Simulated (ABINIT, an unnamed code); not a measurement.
# Ba2H6Ru (Fm-3m): G0W0 on several meshes in ABINIT, part 2 of 2

Wanted: mesh dependence of G0W0 for Ba2H6Ru (Fm-3m).

ABINIT 10.8.3; LDA and many-body steps on it, plane waves. Known limits of the many-body steps: not at the basis limit; no spin polarisation; d states lean on the start; no spin-orbit coupling; coarse k mesh.

So far. Step 4 (2×2×2): The gap on the mesh goes from 1.68 eV to 2.53 eV, a correction of +0.86 eV. Step 5 (Empty states on the mesh, 4×4×4 mesh, 117 bands): On this mesh the gap is 1.676 eV.

## 7. 4×4×4

This step: G0W0 on LDA, plane waves, norm-conserving pseudopotentials.

The input, run.abi:

```
acell 3*1.0 Angstrom
rprim 
  -0.000000000000 4.033653720000 4.033653720000
  4.033653720000 0.000000000000 4.033653720000
  4.033653720000 4.033653720000 0.000000000000
ntypat 3
znucl 56 1 44
natom 9
typat 1 1 2 2 2 2 2 2 3
xred 
  0.750000000000 0.750000000000 0.750000000000
  0.250000000000 0.250000000000 0.250000000000
  0.785767060000 0.785767060000 0.214232940000
  0.214232940000 0.785767060000 0.214232940000
  0.785767060000 0.214232940000 0.214232940000
  0.214232940000 0.214232940000 0.785767060000
  0.785767060000 0.214232940000 0.785767060000
  0.214232940000 0.785767060000 0.785767060000
  0.000000000000 0.000000000000 0.000000000000
pp_dirpath "pseudos"
pseudos "Ba.upf, H.upf, Ru.upf"
ecut 40
ngkpt 4 4 4
nshiftk 1
shiftk 0 0 0
kptopt 1
chksymbreak 0
istwfk *1
occopt 1
irdwfk 1
optdriver 4
nband 107
gwcalctyp 0
ecutsigx 40
symsigma 1
nkptgw 2
kptgw 
  0.0000000000 0.0000000000 0.0000000000
  0.5000000000 0.5000000000 0.0000000000
bdgw 
  19 23
  20 23
ecuteps 4.2
irdscr 1
ppmodel 1
indata_prefix "in"
outdata_prefix "out"
tmpdata_prefix "tmp"
```

The run is started by

```console
$ OMP_NUM_THREADS=1 mpirun -n 4 abinit run.abi > log
```

Numbers of over 12 decimals in the logs are rounded to 6 here.

Log:

```text
.Version 10.8.3 of ABINIT. v10.8.2 released Aug 2026.

 Symmetries : space group Fm -3 m (#225); Bravais cF (face-center cubic)
[... echo of the input left out ...]
== DATASET  1 ==================================================================
-   mpi_nproc: 4, omp_nthreads: 1 (-1 if OMP is not activated)

--- !DatasetInfo
iteration_state: {dtset: 1, }
dimensions: {natom: 9, nkpt: 8, mband: 107, nsppol: 1, nspinor: 1, nspden: 1, mpw: 10777, }
cutoff_energies: {ecut:  40.0, pawecutdg:  -1.0, }
electrons: {nelect:   4.20000000E+01, charge:   0.00000000E+00, occopt:   1.00000000E+00, tsmear:   1.00000000E-02, }

 SIGMA: Calculation of the GW corrections

 Based on a program developped by R.W. Godby, V. Olevano, G. Onida, and L. Reining.
 Incorporated in ABINIT by V. Olevano, G.-M. Rignanese, and M. Torrent.
.Using double precision arithmetic ; gwpc =  8

[... cell and pseudopotentials left out ...]
--------------------------------------------------------------------------------

 ==== K-mesh for the wavefunctions ====
 Number of points in the irreducible wedge :     8
[... list of points left out ...]
 Together with 48 symmetry operations and time-reversal symmetry
 yields    64 points in the full Brillouin Zone.

 ==== Q-mesh for screening function ====
 Number of points in the irreducible wedge :     8
[... list of points left out ...]
 Together with 48 symmetry operations and time-reversal symmetry
 yields    64 points in the full Brillouin Zone.

 vcoul_init : cutoff-mode = AUXILIARY_FUNCTION
 q-points for optical limit:   1
     1)      0.000010    0.000020    0.000030
 setmesh: FFT mesh size selected  =    64x   64x   64
          total number of points  =       262144

 Number of electrons calculated from density =   42.0000; Expected =   42.0000
[...]
number of omega for Sigma on real axis              0
 max omega for Sigma on real axis  [eV]           0.00
 zcut for avoiding poles [eV]                     0.10

 EPSILON^-1 parameters (SCR file):
 dimension of the eps^-1 matrix on file            339
 dimension of the eps^-1 matrix used               339
 number of plane-waves for wavefunctions         10777
 number of bands                                   107
 number of q-points in IBZ                           8
 number of frequencies                               2
 number of real frequencies                          1
 number of imag frequencies                          1

 matrix elements of self-energy operator (all in [eV])

 Perturbative Calculation

--- !SelfEnergy_ee
iteration_state: {dtset: 1, }
kpoint     : [   0.000,    0.000,    0.000, ]
spin       : 1
KS_gap     :    2.653
QP_gap     :    3.847
Delta_QP_KS:    1.195
data: !SigmaeeData |
     Band     E0 <VxcDFT>   SigX SigC(E0)      Z dSigC/dE  Sig(E)    E-E0       E
       19   4.457 -18.848 -22.738   4.110   0.764  -0.309 -18.680   0.168   4.625
       20   4.457 -18.848 -22.738   4.110   0.764  -0.309 -18.680   0.168   4.625
       21   4.457 -18.848 -22.738   4.110   0.764  -0.309 -18.680   0.168   4.625
[...]
--- !SelfEnergy_ee
iteration_state: {dtset: 1, }
kpoint     : [   0.500,    0.500,    0.000, ]
spin       : 1
KS_gap     :    1.908
QP_gap     :    2.918
Delta_QP_KS:    1.010
data: !SigmaeeData |
     Band     E0 <VxcDFT>   SigX SigC(E0)      Z dSigC/dE  Sig(E)    E-E0       E
[...]
22   6.133 -12.707  -8.349  -2.959   0.815  -0.227 -11.567   1.140   7.273
       23   6.782  -9.396  -4.607  -3.544   0.830  -0.204  -8.362   1.034   7.815

== END DATASET(S) ==============================================================
================================================================================

 -outvars: echo values of variables after computation  --------
           etotal      0.0000000000E+00
            nband         107
             nkpt           8
          spgroup         225
 [... the other variables as echoed above ...]

 Calculation completed.
```

This step gave:

* G0W0 gap on the points computed: 2.648 eV
* starting gap on the mesh: 1.676 eV
* k of the valence top: 0, 0, 0
* k of the conduction bottom: 0.5, 0.5, 0
* Z at the valence top: 0.764
* Z at the conduction bottom: 0.815
* least direct G0W0 gap on the computed points: 2.918 eV

Against G0W0 in ABINIT (2×2×2 mesh, 107 bands, screening to 114.3 eV, Godby-Needs plasmon pole), the gap moves by +0.116 eV.

## 8. The runs together

```
  run   mesh  bands  screening cutoff (eV)  DFT gap (eV)  gap on the mesh (eV)  direct (eV)  ε∞ used
2×2×2  2×2×2    107                  114.3         1.676                 2.532        2.805     4.66
4×4×4  4×4×4    107                  114.3         1.676                 2.648        2.918     4.37
```

## 9. Outcome

* 2×2×2: 2.532 eV
* 4×4×4: 2.648 eV
* known limits: not at the basis limit; no spin polarisation; d states lean on the start; no spin-orbit coupling; coarse k mesh

**Reading.** 4×4×4: +0.116 eV against 2×2×2. Bands and cutoff are finite, so the gap is not at the basis limit. The miss can reach some tenths of an eV and take either sign; the mesh is an error of its own. In the G0W0 runs levels were corrected at 2 k points alone, so a gap called «on the mesh» is the least over those, and an edge elsewhere would be missed. The 2×2×2 mesh is coarse for this cell, which bears on the long-range parts of exchange and screening. The runs have no spin polarisation. For a closed low-spin shell that is the natural state; where a d or f shell is open it is a constraint, and the gap is then not the crystal's own. With d states at the gap, one-shot GW leans hard on its start. The many-body steps are scalar-relativistic: spin-orbit coupling is not in them.

[Paths, hosts, dates, memory and timing lines, banners, echoed tables and standing remarks are left out of the program output.]

[Logs are printed without paths, hosts, clocks, repeated set-up lines and the standing remarks that a program may print on its own settings, such as how far it seeks lower states.]

[Runs of the session that timed out or met a known fault of the program may be left out.]

[Hosts, paths, dates, database ids (printed as entryN), source tags and the programs' standing remarks are cut or masked in the printed files.]

[G0W0 gaps are taken among the corrected bands and points alone; a level outside them can change the order at an edge.]

[Where the unnamed code stands beside ABINIT at settings called matched, ABINIT's density can come from a denser mesh and the files from another edition; pairs whose starting gaps differed by over 0.03 eV were left out, so agreement reads better than it is.]
